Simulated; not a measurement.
# Sr2CaWO6: unfolded bands, part 2 of 3

Wanted: the spectral function A(k,E) of Sr2CaWO6 along the parent's path. Spin–orbit coupling is left out of the bands unless a step names it.

DFT, LDA, plane-wave PAW, default files, scalar-relativistic.

So far: The structure; Effective bands.

### 2. Effective bands (continued)

Simulated valence spectra by photon energy, shown to 13 eV, since a deeper line would dwarf them at some energies; the 100 % can be that line's tail at the edge; this run's widths, added to any smearing of the DOS itself: Gaussian 0.1 eV, Lorentzian 0.05 eV plus 0.05 an eV of depth. Table of intensity by binding energy, zero at the valence-band maximum; values in % of the maximum within 13 eV:

```
binding energy (eV)  21.2 eV  60 eV  900 eV  1486.7 eV  5414.7 eV
               -1.0    0.688  0.818   0.666      0.515      0.403
               -0.5     1.27   1.51   0.920      0.663      0.479
                0.0     13.8   17.0    5.42       2.79      0.977
                0.5     59.8   72.8    22.6       11.3       3.56
                1.0     72.0   87.1    28.1       14.7       5.68
                1.5     57.8   69.5    23.8       12.8       5.61
                2.0     30.4   36.5    13.1       7.34       3.52
                2.5     27.9   33.3    13.4       8.25       5.09
                3.0     8.37   8.80    6.54       5.56       5.00
                3.5     38.2   37.5    33.9       30.8       29.5
                4.0     92.2   78.0    91.9       91.6       91.5
                4.5     22.1   19.1    22.1       21.9       21.9
                5.0     3.87   3.47    4.42       4.25       4.13
                5.5     1.69   1.60    2.40       2.24       2.12
                6.0    0.977  0.975    1.81       1.66       1.52
                6.5    0.644  0.689    1.61       1.44       1.30
                7.0    0.460  0.535    1.56       1.39       1.24
                7.5    0.347  0.446    1.61       1.42       1.25
                8.0    0.272  0.393    1.71       1.51       1.32
                8.5    0.219  0.364    1.88       1.65       1.44
                9.0    0.181  0.353    2.11       1.85       1.61
                9.5    0.152  0.356    2.41       2.11       1.85
               10.0    0.129  0.374    2.81       2.47       2.16
               10.5    0.112  0.408    3.35       2.94       2.58
               11.0   0.0973  0.463    4.08       3.58       3.15
               11.5        -  0.548    5.11       4.50       3.96
               12.0        -  0.679    6.63       5.84       5.16
               12.5        -  0.891    8.99       7.94       7.05
```

Maxima picked by a test of local sharpness, so broad peaks and shoulders can be missing; peaks within 0.45 eV of a curve's cut are left out. Valence peaks, by row:

```
photon energy (eV)  binding energy (eV)  height (% of the maximum within 13 eV)  main shell  its share (%)
              21.2                  3.9                                     100        O 2p          52.26
              21.2                  2.2                                   77.46        O 2p          95.58
              21.2                  1.6                                   60.54        O 2p          94.91
              21.2                  1.4                                   56.86        O 2p          95.65
              21.2               0.8998                                   82.64        O 2p           96.4
              21.2               0.2998                                   48.92        O 2p          98.02
                60                 18.2                                   8.494       Ca 3p          53.91
                60                15.65                                   21.92        O 2s           55.9
                60                  3.9                                   84.05        O 2p          77.09
                60                  2.2                                   93.49        O 2p          98.18
                60                  1.6                                   72.57        O 2p          98.16
                60                  1.4                                   68.61        O 2p          98.28
                60               0.8998                                     100        O 2p          98.77
                60               0.2998                                   59.86        O 2p          99.31
               900                 18.2                                   103.7       Ca 3p          76.32
               900                15.45                                   259.4       Sr 4p          67.72
               900                  3.9                                     100        W 5d          73.04
               900                  2.2                                   32.43        O 2p          79.24
               900                  1.6                                   24.57        O 2p          81.16
               900                  1.4                                   23.59        O 2p          80.03
               900               0.8998                                   31.89        O 2p          86.71
              1487                 18.2                                    74.8       Ca 3p          72.82
              1487                15.45                                   238.4       Sr 4p          73.48
              1487                  3.9                                     100        W 5d          84.94
              1487                  2.2                                   17.58        O 2p          66.68
              1487                  1.6                                   13.07        O 2p          69.57
              1487                  1.4                                   12.82        O 2p          67.14
              1487               0.8998                                   16.43        O 2p          76.78
              5415                18.15                                   40.84       Ca 3p           58.2
              5415                15.45                                   223.6       Sr 4p          81.13
              5415                  3.9                                     100        W 5d          92.88
              5415                  2.2                                   7.872        W 5d           27.3
              5415                  1.4                                   5.811        W 5d          30.15
              5415               0.8998                                   6.049        O 2p           37.8
```

Shapes are the site's partial DOS without matrix elements, which overweights lines from ligand s bands. Intensity against emission energy less the core level's binding energy, zero at the valence-band maximum; read off at these points; values in % of the unpolarised maximum:

```
emission energy less the core level's binding energy (eV)  W L-beta5    O K
                                                   -19.50       11.1  0.136
                                                   -19.00       12.8  0.234
                                                   -18.50       14.6  0.445
                                                   -18.00       16.7  0.513
                                                   -17.50       18.8  0.374
                                                   -17.00       20.8  0.400
                                                   -16.50       22.5  0.521
                                                   -16.00       23.4  0.705
                                                   -15.50       23.4  0.819
                                                   -15.00       22.6  0.640
                                                   -14.50       21.3  0.377
                                                   -14.00       19.8  0.224
                                                   -13.50       18.5  0.172
                                                   -13.00       17.4  0.155
                                                   -12.50       16.7  0.152
                                                   -12.00       16.4  0.157
                                                   -11.50       16.6  0.168
                                                   -11.00       17.1  0.183
                                                   -10.50       18.1  0.203
                                                   -10.00       19.5  0.229
                                                    -9.50       21.4  0.262
                                                    -9.00       24.0  0.306
                                                    -8.50       27.4  0.364
                                                    -8.00       31.7  0.442
                                                    -7.50       37.3  0.552
                                                    -7.00       44.3  0.716
                                                    -6.50       53.1  0.977
                                                    -6.00       63.5   1.44
                                                    -5.50       75.3   2.45
                                                    -5.00       86.9   5.88
                                                    -4.50       96.0   25.7
                                                    -4.00       99.9   60.7
                                                    -3.87       99.9   61.6
                                                    -3.50       97.3   40.7
                                                    -3.00       89.2   19.6
                                                    -2.50       78.0   45.9
                                                    -2.00       66.4   63.4
                                                    -1.50       55.7   76.9
                                                    -1.00       46.6   95.9
                                                    -0.87       44.4   99.7
                                                    -0.50       39.0   84.6
                                                     0.00       32.7   32.2
                                                     0.50       27.6   5.00
                                                     1.00       23.5   2.06
```

Sums over each group's atoms; left-over states aren't shared out by site. Site centres, by row:

```
group  element  shell  occupied states  centre of occupied part (eV)  centre up to the window's top (eV)
   W1        W     6s           0.5321                        -12.57                              -7.972
   W1        W     5d            3.845                        -6.063                              -1.392
  Sr2       Sr     5s           0.6509                        -7.562                               1.175
  Sr2       Sr     4p            11.86                        -15.45                              -15.45
  Sr2       Sr     5p            0.103                        -2.822                              -1.667
  Ca4       Ca     4s           0.3701                         -10.2                              -1.498
  Ca4       Ca     3p            5.843                        -17.71                              -17.71
  Ca4       Ca     4p           0.1386                        -2.487                              -2.296
   O5        O     2s            10.85                        -15.33                              -14.63
   O5        O     2p            30.67                        -2.095                              -1.687
```

Window up to 6.5 eV. Shell moments, by row:

```
element  shell  occupied states an atom  centre of occupied part (eV)  rms width of occupied part (eV)  centre up to the window's top (eV)  rms width up to the window's top (eV)
      W     6s                   0.5321                        -12.57                            6.181                              -7.972                                  9.683
      W    6p*                   0.3979                        -4.334                            5.339                               3.921                                  4.794
      W     5d                    3.845                        -6.063                            4.685                              -1.392                                  5.868
     Sr     5s                   0.3254                        -7.562                            6.786                               1.175                                  7.297
     Sr     4p                    5.931                        -15.45                           0.4219                              -15.45                                 0.4219
     Sr     5p                  0.05148                        -2.822                            1.229                              -1.667                                  3.171
     Ca     4s                   0.3701                         -10.2                            6.518                              -1.498                                  9.341
     Ca     3p                    5.843                        -17.71                            1.035                              -17.71                                  1.035
     Ca     4p                   0.1386                        -2.487                            1.266                              -2.296                                  1.741
      O     2s                    1.809                        -15.33                            2.622                              -14.63                                  4.589
      O     2p                    5.112                        -2.095                            1.909                              -1.687                                  2.404
     Sr    4d*                   0.2289                        -1.846                            1.112                               4.981                                  2.729
     Ca    3d*                   0.2289                        -1.846                            1.112                               4.981                                  2.729
```

Recipe: projected DOS times atomic cross section and asymmetry factor (unpolarised light, 54.7° from the beam), occupied states only, Fermi edge at 300 K, a Lorentzian width of 0.05 eV growing by 0.05 eV per eV of binding energy, and a resolution of 0.1 eV. Curves are cut 10 eV under the photon energy, above any shell that the free atom's threshold puts out of reach, or at the lower edge of the window: 11.2 eV at 21.2 eV, 19.8 eV at 60 eV, 19.8 eV at 900 eV, 19.8 eV at 1486.7 eV and 19.8 eV at 5414.7 eV. A star in tables and legends marks shells that hold the states left over by the projection (1.4 % of the filled ones), a stand-in for orbitals that the files don't project on. Matrix elements of the solid and inelastic losses aren't modelled, nor non-dipole terms, which matter above 3 keV.

How the area divides among the shells (%):

```
shell  21.2 eV  60 eV  900 eV  1486.7 eV  5414.7 eV
 W 5d     17.0    5.7     9.0       12.3       16.1
Sr 4p      0.0    4.3    38.6       45.5       56.1
Ca 3p      0.0    2.7    18.0       14.6        7.7
 O 2s      0.0   11.9    25.6       22.3       17.2
 O 2p     81.0   74.7     7.9        4.3        0.9
```

Cross sections used, in Mb an electron:

```
shell  21.2 eV  60 eV  900 eV  1486.7 eV  5414.7 eV
 W 5d      5.5   0.55  0.0033     0.0015     6.4e-5
Sr 4p        -   0.13  0.0047     0.0018     7.3e-5
Ca 3p        -   0.17  0.0045     0.0011     2.0e-5
 O 2s        -   0.41  0.0034     9.4e-4     2.4e-5
 O 2p      2.7   0.89  3.7e-4     6.3e-5     4.6e-7
```

States with weight above 0.08 nearest the zero at Γ of the zone, within the window kept, -4.5 to 6.8 eV (levels that the program groups as degenerate share a row):

```
E (eV)  weight, total
 -4.20           0.21
 -4.10           0.51
 -4.01           0.42
 -2.17           2.66
 -1.00           2.80
 -0.42           2.53
  0.00           0.20
  2.74           1.88
  4.22           0.98
  4.79           1.99
```

States with weight above 0.08 nearest the zero at X of the zone, within the window kept, -4.5 to 6.8 eV (levels that the program groups as degenerate share a row):

```
E (eV)  weight, total
 -3.78           0.51
 -3.67           0.90
 -2.27           0.93
 -2.17           1.62
 -1.60           0.95
 -1.39           0.30
 -1.15           1.08
 -1.12           0.21
 -0.60           1.68
  2.59           0.59
```

States with weight above 0.08 nearest the zero at M of the zone, within the window kept, -4.5 to 6.8 eV (levels that the program groups as degenerate share a row):

```
E (eV)  weight, total
 -3.78           0.49
 -3.67           1.10
 -2.17           0.38
 -1.39           1.70
 -1.15           0.92
 -1.12           0.79
 -0.60           0.32
 -0.07           0.93
  2.59           0.41
  3.87           0.97
```

States with weight above 0.08 nearest the zero at R of the zone, within the window kept, -4.5 to 6.8 eV (levels that the program groups as degenerate share a row):

```
E (eV)  weight, total
 -4.20           0.79
 -4.10           1.49
 -4.01           2.58
 -2.17           0.34
 -1.00           0.20
 -0.42           0.47
  0.00           2.80
  2.74           1.12
  6.03           2.95
```

At this level the gap is 2.59 eV on the path.

Wall times in the study that this comes from, which may hold more runs than are used here (LDA, Sr2CaWO6, 10 atoms, cutoff 420 eV), all on 4 threads of Intel Xeon 6975P-C (Granite Rapids), shared host:

| run | k-mesh | dense mesh | wall time |
| --- | --- | --- | --- |
| SCF, states at listed k-points, bands and DOS | 6×6×6 | 8×8×8 | 7.3 s |
| SCF and states at listed k-points (altered settings) | 3×3×3 | – | 2.7 s |

(Part 2 of 3 ends here.)

[Logs are printed without paths, hosts, clocks, repeated set-up lines and the standing remarks that a program may print on its own settings, such as how far it seeks lower states.]

[Hosts, paths, dates, database ids (printed as entryN), source tags and the programs' standing remarks are cut or masked in the printed files.]

[Maps of the electrostatic potential energy from the program leave out the sawtooth potential of an applied field or a dipole correction, so their vacuum need not be flat; work functions include it.]
